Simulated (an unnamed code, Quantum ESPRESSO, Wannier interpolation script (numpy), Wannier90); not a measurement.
# LiAg: spin Hall conductivity from Wannier functions, part 2 of 2

Aim: the intrinsic spin Hall conductivity of LiAg and its change with filling.

Quantum ESPRESSO and Wannier90; PBE, plane waves, spinors with spin–orbit coupling; Wannier interpolation.

So far. Step 2 (Self-consistent run): The run, held to time reversal, converged; its Fermi energy lies at 10.36 eV on this program's zero.

## (7) Check of the interpolation

Level of this step: PBE plane-wave DFT on spinors with spin-orbit coupling, PseudoDojo norm-conserving fully relativistic potentials; Wannier interpolation (Wannier90).

Before any sum the model is held against the path.

File w.win:

```
(the same file with)
geninterp = true
```

Command:

```
> OMP_NUM_THREADS=1 postw90.x w > geninterp.out
```

Log:

```text
[excerpt: banners, tables of k-points and intermediate centres left out]
                                    SYSTEM
                                    ------
                              Lattice Vectors (Ang)
                    a_1     3.168000   0.000000   0.000000
                    a_2     0.000000   3.168000   0.000000
                    a_3     0.000000   0.000000   3.168000
                   Unit Cell Volume:      31.79476  (Ang^3)
                        Reciprocal-Space Vectors (Ang^-1)
                    b_1     1.983329   0.000000   0.000000
                    b_2     0.000000   1.983329   0.000000
                    b_3     0.000000   0.000000   1.983329
 *----------------------------------------------------------------------------*
 |   Site       Fractional Coordinate          Cartesian Coordinate (Ang)     |
 +----------------------------------------------------------------------------+
 | li   1   0.00000   0.00000   0.00000   |    0.00000   0.00000   0.00000    |
 | ag   1   0.50000   0.50000   0.50000   |    1.58400   1.58400   1.58400    |
 *----------------------------------------------------------------------------*
 *-------------------------------- POSTW90 -----------------------------------*
 |  Number of Wannier Functions               :                26             |
 |  Number of electrons per state             :                 1             |
 |  Scissor shift applied to conduction bands :             0.000             |
 |  Number of valence bands                   :       not defined             |
 |  Fermi energy (eV)                         :             0.000             |
 |  Output verbosity (1=low, 5=high)          :                 1             |
 |  Timing Level (1=low, 5=high)              :                 1             |
[... cut ...]
 |  Global interpolation k-points defined     :                 F             |
 *----------------------------------------------------------------------------*
 *----------------------------------------------------------------------------*
 *------------------------Generic Band Interpolation--------------------------*
 |  Compute Properties at given k-points      :                 T             |
 |  Calculate band gradients                  :                 F             |
 |  Write data into a single file             :                 T             |
 *----------------------------------------------------------------------------*
 *---------------------------------- K-MESH ----------------------------------*
 +----------------------------------------------------------------------------+
 |                    Distance to Nearest-Neighbour Shells                    |
 |                    ------------------------------------                    |
 |          Shell             Distance (Ang^-1)          Multiplicity         |
 |          -----             -----------------          ------------         |
 +----------------------------------------------------------------------------+
 | The b-vectors are chosen automatically                                     |
 | The following shells are used:                       1                     |
 +----------------------------------------------------------------------------+
 |                        Shell   # Nearest-Neighbours                        |
 |                        -----   --------------------                        |
 |                          1               6                                 |
 +----------------------------------------------------------------------------+
 | Completeness relation is fully satisfied [Eq. (B1), PRB 56, 12847 (1997)]  |
 +----------------------------------------------------------------------------+
 |                  b_k Vectors (Ang^-1) and Weights (Ang^2)                  |
 |                  ----------------------------------------                  |
 |            No.         b_k(x)      b_k(y)      b_k(z)        w_b           |
 |            ---        --------------------------------     --------        |
 +----------------------------------------------------------------------------+
 |                           b_k Directions (Ang^-1)                          |
 |                           -----------------------                          |
 |            No.           x           y           z                         |
 |            ---        --------------------------------                     |
 +----------------------------------------------------------------------------+
 Reading restart information from file w.chk :
 written on   at 19:25:19 ... done
 *---------------------------------------------------------------------------*
 |                      Generic Band Interpolation routines                  |
 *---------------------------------------------------------------------------*
 |                                All done.                                  |
 *---------------------------------------------------------------------------*
 *===========================================================================*
 *===========================================================================*
 All done: postw90 exiting
```

Wannier model against the run's bands. Electronic bands along the path, in eV, zero at the Fermi level; # counts the bands kept:

```csv
point,#7,#8,#11,#12,#13,#14,#15,#16
Γ,-4.10,-4.10,-3.79,-3.79,6.54,6.54,6.83,6.83
halfway,-4.29,-4.29,-3.90,-3.90,2.89,2.89,8.79,8.79
X,-4.45,-4.45,-1.75,-1.75,-1.46,-1.46,12.54,12.54
halfway,-4.46,-4.46,-1.40,-1.40,-0.68,-0.68,7.14,7.14
M,-4.32,-4.32,-0.09,-0.09,0.11,0.11,2.28,2.28
halfway,-4.35,-4.35,-3.97,-3.97,2.79,2.79,6.02,6.02
Γ,-4.10,-4.10,-3.79,-3.79,6.54,6.54,6.83,6.83
halfway,-4.47,-4.47,-3.19,-3.19,4.35,4.35,4.47,4.47
R,-3.51,-3.51,3.91,3.91,4.40,4.40,4.40,4.40
halfway,-4.44,-4.44,-0.69,-0.69,0.40,0.40,7.96,7.96
X,-4.45,-4.45,-1.75,-1.75,-1.46,-1.46,12.54,12.54
```

The same for DFT:

```csv
point,#7,#8,#11,#12,#13,#14,#15,#16
Γ,-4.10,-4.10,-3.79,-3.79,6.54,6.54,6.83,6.83
X,-4.45,-4.45,-1.75,-1.75,-1.46,-1.46,11.26,11.26
M,-4.32,-4.32,-0.09,-0.09,0.11,0.11,2.28,2.28
Γ,-4.10,-4.10,-3.79,-3.79,6.54,6.54,6.83,6.83
R,-3.51,-3.51,3.91,3.91,4.40,4.40,4.40,4.40
X,-4.45,-4.45,-1.75,-1.75,-1.46,-1.46,11.26,11.26
```

Read from the output:

| Quantity | Value |
| --- | --- |
| miss along the path near the Fermi energy, r.m.s. | 0.08 eV |
| miss along the path near the Fermi energy, largest | 0.3014 eV |

## (8) Berry-phase sums

The spin Berry curvature peaks sharply where spin–orbit coupling splits states near the Fermi energy, so the sum is repeated on finer meshes, and a temperature smooths the occupation step.

A script takes Wannier90's subspace and gauge as they are, with no iterations of its own, and reads the exact spin matrices. Pairs of states closer than 0.02 eV are damped in the spin and orbital sums (the key broadening serves the optics alone). Meshes are rounded to multiples of the Wannier mesh, and the results are averaged over the point group, which imposes its zeros and equalities. The key l_leaves_out drops the listed p shells from the orbital operator. 

File berry.in:

```
seed = w
model = wannier90
reduce_mesh = true
fermi_energy = 10.35523
temperature = 100
threads = 2
electrons = 12
meshes = 32 32 32  68 68 68  100 100 100
outer_window = 3.96 43.42
frozen_window = 3.96 13.36
l_leaves_out = 2 4  # p shells of the metals
broadening = 0.05
```

Command:

```
> python berry.py berry.in
```

Log:

```text
Wannier interpolation of Berry-phase quantities

 bands 54, functions 26, k-points 64 (4 4 4), neighbours 6
 states in the outer window: 44 to 52; frozen: 10 to 16
 subspace: Omega_I = 20.0373 A^2 [...]; least singular value of the projections 3.03e-01; [...]; share on the trial orbitals 0.9867
 total spread 33.6668 A^2
   n      centre (A)                     spread (A^2)
   1    0.0000    0.0000    0.0000     1.7279
   2    0.0000    0.0000    0.0000     1.7279
   3    0.0000    0.0000    0.0000     1.3480
   4    0.0000    0.0000    0.0000     1.3480
   5    0.0000    0.0000    0.0000     1.3480
   6    0.0000    0.0000    0.0000     1.3480
[...]
sums are averaged over 96 operations of the point group (48 with time reversal)
 Fermi level of the model for 12 electrons at 100 K: 10.2448 eV (-110 meV from the typed one)
 model ready after 9 s

 anomalous Hall conductivity at the Fermi level (S/cm)
   mesh            T = 0: yz          zx          xy    |  T: yz          zx          xy       seconds   points summed
   32   32   32          0.0         0.0         0.0  |         0.0         0.0         0.0      43.4     32768
   68   68   68          0.0         0.0         0.0  |         0.0         0.0         0.0      14.0     10560
  100  100  100          0.0         0.0         0.0  |         0.0         0.0         0.0      38.1     29120
 mesh 32 32 32: spin Hall z:xy x:yz y:zx     244.7     244.7     244.7; orbital    -301.1    -301.1    -301.1; Nernst   0.000   0.000   0.000
 mesh 68 68 68: spin Hall z:xy x:yz y:zx     242.7     242.7     242.7; orbital    -300.2    -300.2    -300.2; Nernst   0.000   0.000   0.000
 mesh 100 100 100: spin Hall z:xy x:yz y:zx     242.7     242.7     242.7; orbital    -298.8    -298.8    -298.8; Nernst   0.000   0.000   0.000
 largest part removed by the averaging on the shifted mesh 32 32 32 (noise of model and mesh): ahc 0, shc 6, ohc 6

 at the Fermi level, T = 100 K: states below 12.001, density of states 0.591 /eV a cell
[...]
plasma energies xx yy zz (eV):    7.279    7.279    7.279
[...]
spin Hall conductivity ((hbar/e) S/cm); rows current, columns field
   x         0.0        0.0        0.0
             0.0        0.0      242.7
             0.0     -242.7        0.0
   y         0.0        0.0     -242.7
             0.0        0.0        0.0
           242.7        0.0        0.0
   z         0.0      242.7        0.0
          -242.7        0.0        0.0
             0.0        0.0        0.0
 orbital (atom-centred) Hall conductivity ((hbar/e) S/cm); rows current, columns field
   x         0.0        0.0        0.0
             0.0        0.0     -298.8
             0.0      298.8        0.0
   y         0.0        0.0      298.8
             0.0        0.0        0.0
          -298.8        0.0        0.0
   z         0.0     -298.8        0.0
           298.8        0.0        0.0
             0.0        0.0        0.0
[...]
done after 105 s
```

The job ended after 1.8 min (2 threads; peak memory 0.21 GiB).

The model misses the run's bands near the Fermi energy by more than 50 meV r.m.s. or 400 meV, so its sums are not taken as properties.

This step gave:

```yaml
least_singular_value_of_the_projections: 0.3031
miss_along_the_path_near_the_fermi_energy_r_m_s: 0.08 eV
miss_along_the_path_near_the_fermi_energy_largest: 0.3014 eV
```

## (9) Spin Hall conductivity by postw90

postw90 gives one component by its own formula, as a check of size and sign.

File w.win:

```
(the same file with)
berry = true
berry_task = shc
shc_method = qiao
berry_kmesh = 20 20 20
shc_alpha = 1
shc_beta = 2
shc_gamma = 3
kubo_adpt_smr = false
kubo_smr_fixed_en_width = 0.02
fermi_energy_min = 9.3552
fermi_energy_max = 11.3552
fermi_energy_step = 0.1
```

Command:

```
> OMP_NUM_THREADS=1 mpirun -n 2 postw90.x w > shc.out
```

Log:

```text
[excerpt: banners, tables of k-points and intermediate centres left out]
                                    SYSTEM
                                    ------
                              Lattice Vectors (Ang)
                    a_1     3.168000   0.000000   0.000000
                    a_2     0.000000   3.168000   0.000000
                    a_3     0.000000   0.000000   3.168000
                   Unit Cell Volume:      31.79476  (Ang^3)
                        Reciprocal-Space Vectors (Ang^-1)
                    b_1     1.983329   0.000000   0.000000
                    b_2     0.000000   1.983329   0.000000
                    b_3     0.000000   0.000000   1.983329
 *----------------------------------------------------------------------------*
 |   Site       Fractional Coordinate          Cartesian Coordinate (Ang)     |
 +----------------------------------------------------------------------------+
 | li   1   0.00000   0.00000   0.00000   |    0.00000   0.00000   0.00000    |
 | ag   1   0.50000   0.50000   0.50000   |    1.58400   1.58400   1.58400    |
 *----------------------------------------------------------------------------*
 *-------------------------------- POSTW90 -----------------------------------*
 |  Number of Wannier Functions               :                26             |
 |  Number of electrons per state             :                 1             |
 |  Scissor shift applied to conduction bands :             0.000             |
 |  Number of valence bands                   :       not defined             |
 |  Fermi energy     :      21 steps from    9.355 to   11.355 eV             |
 |  Output verbosity (1=low, 5=high)          :                 1             |
 |  Timing Level (1=low, 5=high)              :                 1             |
[... cut ...]
 +----------------------------------------------------------------------------+
 | Completeness relation is fully satisfied [Eq. (B1), PRB 56, 12847 (1997)]  |
 +----------------------------------------------------------------------------+
 |                  b_k Vectors (Ang^-1) and Weights (Ang^2)                  |
 |                  ----------------------------------------                  |
 |            No.         b_k(x)      b_k(y)      b_k(z)        w_b           |
 |            ---        --------------------------------     --------        |
 +----------------------------------------------------------------------------+
 |                           b_k Directions (Ang^-1)                          |
 |                           -----------------------                          |
 |            No.           x           y           z                         |
 |            ---        --------------------------------                     |
 +----------------------------------------------------------------------------+
 Reading restart information from file w.chk :
 written on   at 19:25:19 ... done
 Reading overlaps from w.mmn in get_AA_R
 Reading spin matrices from w.spn in get_SS_R : Created
 Reading spin matrices from w.spn in get_SHC_R : Created
 Reading overlaps from w.mmn in get_SHC_R
 Properties calculated in module  b e r r y
   * Spin Hall Conductivity
     Qiao's SHC (Phys.Rev.B 98.214402)
     Fermi energy scan
 Calculation started
 Interpolation grid: 20 20 20
 Using fixed smearing
       fixed smearing width    0.020 eV
 Output data files related to Spin Hall conductivity:
   * w-shc-fermiscan.dat
 All done: postw90 exiting
```

T = 0 K, mesh [20, 20, 20]. The spin Hall conductivity, z:xy by shift of the Fermi energy, zero at the Fermi energy typed for the model:

```csv
shift of the Fermi energy (eV),"spin Hall conductivity, z:xy ((hbar/e) S/cm)"
-1.000,58
-0.900,72.2
-0.800,74.1
-0.700,80.3
-0.600,93.1
-0.500,122
-0.400,128
-0.300,145
-0.200,202
-0.100,327
0.000,307
0.100,241
0.200,231
0.300,102
0.400,207
0.500,187
0.600,188
0.700,83.4
0.800,155
0.900,149
1.000,149
```

The scan is centred on the Fermi energy typed for the model. At zero temperature and on this coarse mesh it is a rough check.

## (10) Outcome

```
Hall conductivities : none obtained
```

What this shows: No Hall value is taken from this chain: the model missed its limits, as told above.

[Logs and program files are shortened in this print: banners, set-up blocks, solver, clock and traceback lines can be left out without a mark of their own.]

[Logs are printed without paths, hosts, clocks, repeated set-up lines and the standing remarks that a program may print on its own settings, such as how far it seeks lower states.]

[Hosts, paths, dates, database ids (printed as entryN), source tags and the programs' standing remarks are cut or masked in the printed files.]

[Where a cell is said to come from a database of computed structures, the database is the Materials Project.]

[Lattice constants of own cells that a recipe calls measured were typed without a cited source.]

[This study's Quantum ESPRESSO runs used version 7.5.]
